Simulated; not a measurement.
# Ga_Si (+1) in a 72-atom cell of SiO2 (P3_121), part 2 of 2

One charge state (+1) of a substitutional impurity in SiO2 (P3_121), run in a cell of 72 host atoms with 1 Si taken out and 1 Ga put in.

Plane-wave PAW DFT, r2SCAN; relaxation and single points of a defect supercell at fixed charge in a uniform background.

So far: The starting structure; Relaxing the atoms, r2SCAN.

## (3) Levels and charges at this geometry

Level of this step: plane-wave PAW DFT, r2SCAN; single point of a charged defect supercell on the structure relaxed with r2SCAN; PAW set soft_1.

The relaxed structure is kept and the sampling changed to a 2×2×2 shifted mesh. This run also reports how far each state near the gap is spread, and the spin density at the nuclei.

The sampling is now a 2×2×2 shifted mesh.

The input, qp1_M2.point/input.yaml:

```yaml
crystal:
  checkpoint: "../qp1_M2.relax.run"
  host: checkpoint
total_charge: 1
basis:
  ecutwfc: 500
  xc_grid: 2
hamiltonian:
  xc: r2scan
  pseudopotentials: { kind: paw, paw: { folder: soft_1 } }
kpoints:
  mp_grid: { grid: [2, 2, 2], shift: [0.5, 0.5, 0.5] }
magnetization:
  spin_polarized: true
  initial_magnetization: 2
  spin_locking: { lock_magnetization: hard }
scf:
  occupations: { method: fermi_dirac, width: 0.01 }
  max_iter: 80
output:
  forces: true
  eigenvalues: true
  charged_corrections:
    epsilon: [2.49, 2.49, 2.52]
    static_epsilon: [4.64, 4.64, 4.86]
    defect_position: [0.265514, 0.265514, 0.5]
  eigenstates: { localisation: true }
  populations: true
  efg: {}
  band_densities: [{ bands: [v1, v1] }, { bands: [c1, c1] }]
  write_density: true
  write_potential: true
  volumetric_format: npy
  elf: true
checkpoint:
  read: "../qp1_M2.relax.run"
  write: "../qp1_M2.point.run"
  compress: false
  write_wavefunctions: false
  write_every: 100000
```

Launch:

```
dft run input.yaml --threads 8 --pin off --max-ram 22609MiB --backend cpu --events-out ev --progress --plain --runs-dir out
```

Numbers of over 12 decimals in the logs are rounded to 6 here.

The program printed:

```text
[...]
crystal.checkpoint: the structure is that of <dir>, a `relax` run, at its step 12: its result, under r2scan at a charge of 1 e; 72 atoms read, 0 with a starting moment; crystal.structure_sha256 for this input is
[...]
Crystal: 72 atoms, lattice volume = 908.797 Å³
Basis set: ecut = 500 eV, 23025 PW (Γ), exchange–correlation on 144×144×160 points (8 copies of the dense FFT grid, shifted against one another)
Bands: 269, of which v1, the nominal top of the filled ones, is band 196 counted from 1 (195 counted from 0)
Symmetry: 1 space group operations
[...]
k-points: 4 of 8 (time reversal used)
[...]
Stability of the state it starts from, as read at its close in the collinear treatment: not read, because the mixer in use, unlike msr1, does not test its closes by its own steps (another_mixer); its run was given moments
Starting moments: Σ|m| = 2 μB on 72 of 72 sites; this step starts from the density that it was given
[...]
SCF iter   1: F=—  HF=-45869.552124 eV  |F-HF|=—  |Δ(HF+E_count)|=         —  Δρ=2.05e-3 (↑4.09e-5 ↓2.05e-3)  dr2=5.95e-2  dr2_τ=8.48e-4  dr2_m=8.74e-3  M=2.000 μB ∫|m|=2.300 μB  β_m=1.20  ethr=1.55e-5  ⟨swp⟩=7.8  Hψ=16537  notcnv=0
[...]
spin=Collinear: Kerker preconditioning applied to the charge; magnetization (m = ρ↑ − ρ↓) channel mixes plain (no charge-response kernel on spin).
SCF iter   2: F=—  HF=-45869.550375 eV  |F-HF|=—  |Δ(HF+E_count)|=   1.75e-3  Δρ=2.42e-3 (↑6.89e-4 ↓2.42e-3)  dr2=1.55e-1  dr2_τ=7.65e-4  dr2_m=7.26e-3  M=2.000 μB ∫|m|=2.300 μB  β_m=1.20  ethr=1.52e-5  ⟨swp⟩=3.4  Hψ=4254  notcnv=0  defer=1  κ⁻¹=1.0e0(r=1)
[...]
SCF iter  23: F=-45869.550994 eV  HF=-45869.550994 eV  |F-HF|=8.73e-11  |Δ(HF+E_count)|=  5.60e-10  Δρ=2.30e-7 (↑1.43e-7 ↓2.30e-7)  dr2=9.81e-10  dr2_τ=1.79e-11  dr2_m=7.29e-11  M=2.000 μB ∫|m|=2.296 μB  ethr=3.71e-12  ⟨swp⟩=7.0  Hψ=10423  notcnv=0
SCF 1 converged in 23 iterations: F = -45869.550994 eV  dr2 = 9.81e-10
[...]
at 1 of the mixer's solves, the last at iteration 3, it left a direction of its history that read negative out of its fit and stepped the other way along it
this state was not tested for a lower state beside it, because the mixer in use, unlike msr1, does not test its closes by its own steps (another_mixer; see scf.mixing.algorithm and scf.lower_state_search)
SCF converged after 23 iterations
Magnetization: 2.0000 μB (197.0000 up, 195.0000 down)
Absolute magnetization: 2.2948 μB (∫|ρ↑−ρ↓|, with the PAW one-centre terms)
[...]
Per-site moments (μB) at R_I (Å): [(-0.000457058, 0.665978), (-0.00240317, 0.661437), (-0.000407572, 0.664135), [... 69 left out ...]
Free energy (F): -45869.550994 eV
[...]
Internal energy: -45869.541318 eV  (E = F + TS)
E sigma→0 (E₀):  -45869.546156 eV
Entropy (-TS):   -0.009676 eV (-0.134 meV/atom)
Fermi energy:    2.110094 (↑ 5.439986, ↓ 2.110093) eV
[...]
--- Forces (eV/Å), atoms counted from 1 ---
  atom   1  Si     0.05856284    -0.01957679     0.01193507
  atom   2  Si     0.05322144     0.01395976    -0.03900554
  [... 1 atom left out ...]
  atom   4  O     -0.04031483    -0.00046994     0.04010817
  [... 4 atoms left out ...]
  atom   9  O      0.01614908    -0.04937591     0.00974708
  atom  10  Ga     0.05739799     0.03085401    -0.00857109
  [... 1 atom left out ...]
  atom  12  Si     0.02904995    -0.10273829    -0.00829487
  [... 1 atom left out ...]
  atom  14  O      0.01275890    -0.02908479     0.01554247
  [... 1 atom left out ...]
  atom  16  O     -0.04945719     0.04242379     0.00176742
  [... 13 atoms left out ...]
  atom  30  Si     0.01631925     0.05359373    -0.07074401
  [... 7 atoms left out ...]
  atom  38  Si    -0.07210169     0.05259220     0.00832525
  [... 6 atoms left out ...]
  atom  45  O      0.01503610    -0.01504662    -0.01516257
  [... 27 atoms left out ...]
  max |Σ_I F_I| component: 9.87e-4 eV/Å
--- PAW observables at the nuclei: V_zz in 10²¹ V/m², potentials from the cell's mean, atoms counted from 1 ---
  [... 2 lines on atoms farther from the defect left out ...]
  atom   2  Si V_zz =    -0.995603   η = 0.5480   by run symmetry: allowed
            electrostatic potential = -1354.231197 V   contact ρ = 12845.477430 e/Å³   contact ρ_s (e/Å³): all electrons -0.143858, valence -0.139911
  [... 2 lines on atoms farther from the defect left out ...]
  atom   4  O  V_zz =    -6.159228   η = 0.5213   by run symmetry: allowed
[...]
atom   9  O  V_zz =    -6.825785   η = 0.3306   by run symmetry: allowed
[...]
atom  10  Ga V_zz =    -1.460848   η = 0.6695   by run symmetry: allowed
[...]
atom  12  Si V_zz =    -0.976280   η = 0.3194   by run symmetry: allowed
[...]
atom  14  O  V_zz =    -6.302339   η = 0.5800   by run symmetry: allowed
[...]
atom  16  O  V_zz =    -5.632460   η = 0.8667   by run symmetry: allowed
[...]
atom  30  Si V_zz =    -0.983894   η = 0.6372   by run symmetry: allowed
[...]
atom  38  Si V_zz =    -0.989748   η = 0.4533   by run symmetry: allowed
[...]
atom  45  O  V_zz =    +8.383192   η = 0.1401   by run symmetry: allowed
[...]
F Makov-Payne    = n/a  (the rows are of the electrons' constant alone; dft place-levels tells what screens the charge)
[...]
--- Band table (eV; the first three rows and the last of 8) ---
[...]
[... further k-points left out ...]
--- Löwdin populations: 72 sites ---
  site symbol       q [e]    m [muB]
     0     Si      2.1892    -0.0033
     1     Si      2.2008    -0.0166
  [... 1 atom left out ...]
     3      O      6.6563     0.3038
  [... 4 atoms left out ...]
     8      O      6.6573     0.2986
     9     Ga     11.7527    -0.0379
  [... 1 atom left out ...]
    11     Si      2.2005    -0.0163
  [... 1 atom left out ...]
    13      O      6.6738     0.2627
  [... 1 atom left out ...]
    15      O      6.6667     0.2844
  [... 13 atoms left out ...]
    29     Si      2.2022    -0.0185
  [... 7 atoms left out ...]
    37     Si      2.2011    -0.0202
  [... 6 atoms left out ...]
    44      O      6.7669     0.0375
  [... 27 atoms left out ...]
  spilling = 0.012915 (of n_electrons = 392.000000)
--- Band densities, each state counted as filled ---
  window                                       electrons  max residual (eV)  cut levels
  bands: [v1, v1]                    1.000000 + 1.000000             4.1e-8           0
  bands: [c1, c1]                    1.000000 + 1.000000             1.1e-4           0
```

The job ended after 4.8 min (8 threads of Arm Neoverse V2, shared host; peak memory 10 GiB).

Under r2SCAN at a 2×2×2 shifted mesh the largest force component on this structure is 0.10 eV/Å, so it isn't at rest in these settings.

From eigenstates.tsv, first k-point; energies on the run's zero. The participation number counts the atoms that a state is spread over, of 72; bands count from 0.

```tsv
spin	band	energy (eV)	occupation	participation	largest share on	share
down	189	1.880	1.00	32.8	O16	0.07
down	190	1.904	1.00	36.5	O67	0.05
down	191	1.939	1.00	36.4	O7	0.05
down	192	1.989	1.00	28.8	O58	0.08
down	193	2.006	1.00	35.7	O4	0.07
down	194	2.091	0.87	16.3	O14	0.17
down	195	2.131	0.11	12.6	O9	0.21
down	196	2.201	0.00	9.2	O4	0.22
down	197	9.303	0.00	29.7	Ga10	0.12
down	198	9.932	0.00	38.1	Ga10	0.09
down	199	10.231	0.00	56.1	O40	0.03
up	191	1.825	1.00	36.9	O72	0.05
up	192	1.871	1.00	30.8	O23	0.07
up	193	1.885	1.00	31.4	O31	0.07
up	194	1.925	1.00	37.8	O68	0.05
up	195	1.951	1.00	29.6	O68	0.08
up	196	1.978	1.00	26.6	O70	0.09
up	197	9.233	0.00	24.1	Ga10	0.14
up	198	9.881	0.00	40.7	Ga10	0.09
up	199	10.206	0.00	56.1	O40	0.03
up	200	10.356	0.00	52.7	O13	0.04
up	201	10.751	0.00	51.5	Ga10	0.04
```

Valence electrons by atom (Löwdin), nearest atoms first, with the excess over far atoms of the same element, which can also hold differences between inequivalent host sites (the log counts sites from 0):

```tsv
atom	distance from the centre (Å)	electrons	excess
Ga10	0.11	11.753	-
O16	1.74	6.667	-0.113
O4	1.77	6.656	-0.124
O9	1.87	6.657	-0.123
O14	1.87	6.674	-0.106
Si12	3.10	2.200	0.010
Si2	3.11	2.201	0.010
Si38	3.19	2.201	0.010
```

The largest moments in the atoms' spheres: O4 0.22, O9 0.22, O16 0.21, O14 0.19, O42 0.08, O35 0.07 μB.

Isotropic hyperfine couplings from the contact spin densities (Fermi contact term with core polarisation, no dipolar part), the largest:

```tsv
atom	isotope	distance from the centre (Å)	contact spin density (e/Å³)	A (MHz)
Ga10	69Ga	0.11	-1.04	-83.2
O9	17O	1.87	0.253	-11.4
O4	17O	1.77	0.249	-11.2
Si38	29Si	3.19	-0.166	10.9
O16	17O	1.74	0.224	-10.1
Si30	29Si	3.19	-0.150	9.9
O14	17O	1.87	0.216	-9.7
Si2	29Si	3.11	-0.144	9.5
Si12	29Si	3.10	-0.139	9.2
O42	17O	4.08	0.0939	-4.2
```

Spin density in the ac plane at fractional y = 0.266, through the centre, with atoms of Si and O and Ga within 0.45 Å of it.

Values in e/Å³, 13 rows by 16 columns, each cell a mean:
```
0.00 0.00 0.00 0.00 0.00 0.00 0.01 0.01 0.00 0.00 0.00 0.00 0.00 0.00 0.01 0.01
0.00 0.00 0.00 0.00 0.00 0.00 0.01 0.00 0.00 0.00 0.01 0.00 0.00 0.00 0.00 0.00
0.00 0.00 0.00 0.00 0.00 0.00 0.00 0.00 0.00 0.00 0.00 0.00 0.00 0.00 0.00 0.00
0.00 0.00 0.00 0.00 0.00 0.00 0.00 0.00 0.00 0.00 0.00 0.00 0.00 0.00 0.00 0.00
0.00 0.00 0.00 0.00 0.00 0.00 0.00 0.00 0.00 0.00 0.00 0.00 0.00 0.00 0.00 0.00
0.00 0.00 0.00 0.00 0.00 0.00 0.00 0.00 0.00 0.00 0.00 0.00 0.00 0.00 0.00 0.00
0.00 0.00 0.00 0.00 0.01 0.00 0.05 0.16 0.02 0.00 0.00 0.00 0.00 0.00 0.01 0.02
0.00 0.00 0.02 0.01 0.00 0.00 0.03 0.11 0.01 0.00 0.00 0.00 0.00 0.00 0.01 0.01
0.00 0.00 0.07 0.06 0.00 0.00 0.00 0.00 0.00 0.00 0.00 0.01 0.00 0.00 0.00 0.00
0.00 0.00 0.00 0.00 0.00 0.00 0.00 0.00 0.00 0.00 0.00 0.00 0.00 0.00 0.00 0.00
0.00 0.00 0.00 0.00 0.00 0.00 0.00 0.00 0.01 0.01 0.00 0.00 0.00 0.00 0.00 0.00
0.00 0.00 0.00 0.00 0.00 0.00 0.00 0.00 0.00 0.00 0.00 0.00 0.00 0.00 0.00 0.00
0.00 0.00 0.00 0.00 0.00 0.00 0.00 0.00 0.00 0.00 0.00 0.00 0.00 0.00 0.00 0.00
```
Columns run along a (9.8 Å), rows up along c (10.8 Å). Atoms in or near the plane, at fractional coordinates: Si at (0.27, 0.00), Si at (0.00, 0.33), O at (0.46, 0.44), Ga at (0.28, 0.50), Si at (0.00, 0.83), O at (0.43, 0.94), Si at (0.77, 0.00), Si at (0.51, 0.33), O at (0.94, 0.44), Si at (0.77, 0.50), Si at (0.50, 0.83), O at (0.93, 0.94).

Valence density in the ac plane at fractional y = 0.266, through the centre, with atoms of Si and O and Ga within 0.45 Å of it. It is the smooth field of the valence electrons, not physical close to the nuclei.

Ten steps, logarithmic in the rise over the least value, from '0' (0 e/Å³) to '9' (24 e/Å³), each cell a mean:
```
1001222113455410012221135664
2123443213566421134432135665
2124553211344321245531113443
1123432100122211234321001121
1111110000001111111100000011
2211000000001232210000000012
2210000000001233210000000001
1110000000000122100000000001
0000000110000000000001100000
0000001111000000000011110000
0000013552100000000111111100
1000026995222210000110012332
2000126884345421011221124664
2112233332356531123432124665
2123443111234431234532112443
1123332100012211123321001122
1112211000001111111110000011
3221000000000123210000000012
3220000000000133210000000012
2110000000000122100000000001
0000000110000000000001000000
0000001111000000000011110000
0000011111100000000111111000
0000111011222100000110122331
```
Columns run along a (9.8 Å), rows up along c (10.8 Å). Atoms in or near the plane, at fractional coordinates: Si at (0.27, 0.00), Si at (0.00, 0.33), O at (0.46, 0.44), Ga at (0.28, 0.50), Si at (0.00, 0.83), O at (0.43, 0.94), Si at (0.77, 0.00), Si at (0.51, 0.33), O at (0.94, 0.44), Si at (0.77, 0.50), Si at (0.50, 0.83), O at (0.93, 0.94).

Electrostatic potential energy in the ac plane at fractional y = 0.266, through the centre, with atoms of Si and O and Ga within 0.45 Å of it. With pseudopotentials it is smooth inside the atoms' cores, unlike the true potential.

Values in eV, 13 rows by 16 columns, each cell a mean:
```
  4   6  -3 -19 -22 -17 -28 -18   4   6  -2 -18 -22 -18 -30 -20
-24 -14 -18  -8   5   5  -7 -21 -23 -13 -16  -6   5   5  -7 -21
-25 -15   5   9  10   9   3 -19 -25 -14   5   9  10   9   4 -18
  1   5   9  10  10   9   8   4  -1   5   9  10  10  10   8   5
 10   9   9   8   7   8   9  10   9   9   9   8   8   8   9  10
 10   9   6   0   2   0   6   9  10   9   6  -7 -17  -8   6  10
  8   8   3   3  10   2  -6  -7   7   8   3 -22 -18 -24 -15  -8
 -8   1  -3  -4   0   1 -12 -24 -10  -2  -7 -12  -9  -4 -22 -24
-27 -17  -4   3   8   8   5 -18 -26 -24  -3   3   8   8   2 -24
-16  -2   7  10  10   9   7  -3 -16  -7   6   9  10   9   5  -7
  6   8   9   9  10  10   9   8   6   7   9   9   9   9   9   8
 10   9   8   4   0   4   8  10  10   9   8   4   1   5   8  10
 10   9   3 -21 -21 -18   3   8  10   9   2 -21 -21 -17   2   8
```
Columns run along a (9.8 Å; values clipped at the 3rd and 97th percentile), rows up along c (10.8 Å). Atoms in or near the plane, at fractional coordinates: Si at (0.27, 0.00), Si at (0.00, 0.33), O at (0.46, 0.44), Ga at (0.28, 0.50), Si at (0.00, 0.83), O at (0.43, 0.94), Si at (0.77, 0.00), Si at (0.51, 0.33), O at (0.94, 0.44), Si at (0.77, 0.50), Si at (0.50, 0.83), O at (0.93, 0.94).

From the caveats of place-levels on the r2SCAN run of this state at a 2×2×2 shifted mesh, each cut to its opening words:

- charge +1 (2 μB): it parts from the run at its places by a charge that spreads by about 3.1 Å along one vector (1.9 Å or more is wide), by its potential at epsilon [2.49, 2.49, [...]
- charge +1 (2 μB): a band-filling correction moves a carrier to the host's band edge, which changes its energy by -0.180 eV
- charge +1 (2 μB): its displacements don't fall off away from the defect: farther atoms stand 0.047 Å off the host's places
- charge +1 (2 μB): flagged: stability check not made

## (4) Results

```
charge                                                                 : +1
total moment                                                           : 2.00 μB, locked in the input
energy gained in the first finished relaxation of this state as set up : 4.85 eV, from the randomly displaced start
largest displacement from the ideal sites                              : 0.29 Å
neighbours of Ga10                                                     : O 1.80, O 1.81, O 1.81, O 1.82, Si 3.15, Si 3.15, Si 3.16, Si 3.17 Å
move of Ga10 off its site                                              : 0.11 Å
states at the filling edge                                             : filled in part
largest moment in an atom's sphere                                     : 0.22 μB on O4; 2 others come within a tenth of that
```

What this shows: At charge +1 the cell relaxes by 4.85 eV from its start (a figure that depends in part on that start) in its first finished relaxation; after the last one (r2SCAN) atoms stand up to 0.29 Å from the ideal sites. place-levels (r2SCAN) holds charge +1 at 2 μB (lowest) and 0 μB (0.13 eV over the lowest), and puts (+1/0) at 0.00 eV (with band filling) above the valence top, with a gap of 6.60 eV. The energy fell by 4.850 eV from the randomly displaced start; against the sites as typed, O14 ends farthest off, by 0.29 Å, once the mean shift is taken out. Against a neutral run at the same places, place-levels reads the difference in charge as wide (3.10 Å where it is widest against the cell, wide from 1.88 Å); the carrier so read can be that of either run. Under r2SCAN at a 2×2×2 shifted mesh, some levels at the filling edge are filled in part, under a smearing of 0.01 eV. Under r2SCAN at a 2×2×2 shifted mesh, the place-levels run that reads this state adds a band-filling term of -0.18 eV, which it does where it finds carriers beyond a band edge of the host. Under r2SCAN the spin or a carrier reads as spread out; as far as it is, those hyperfine couplings shrink as the cell grows and aren't those of a centre alone. Keep in mind: r2SCAN makes the gap too small and tends to spread out bound carriers; force components of up to 0.10 eV/Å remain in a run at the final settings.

[Logs are printed without paths, hosts, clocks, repeated set-up lines and the standing remarks that a program may print on its own settings, such as how far it seeks lower states.]

[Hosts, paths, dates, database ids (printed as entryN), source tags and the programs' standing remarks are cut or masked in the printed files.]

[A defect's name tells the site on which it was built; relaxed atoms can leave that site.]

[For some hosts the program warned that the k-mesh of the response run may be too coarse for force constants and the static dielectric constant; such warnings are not shown here.]
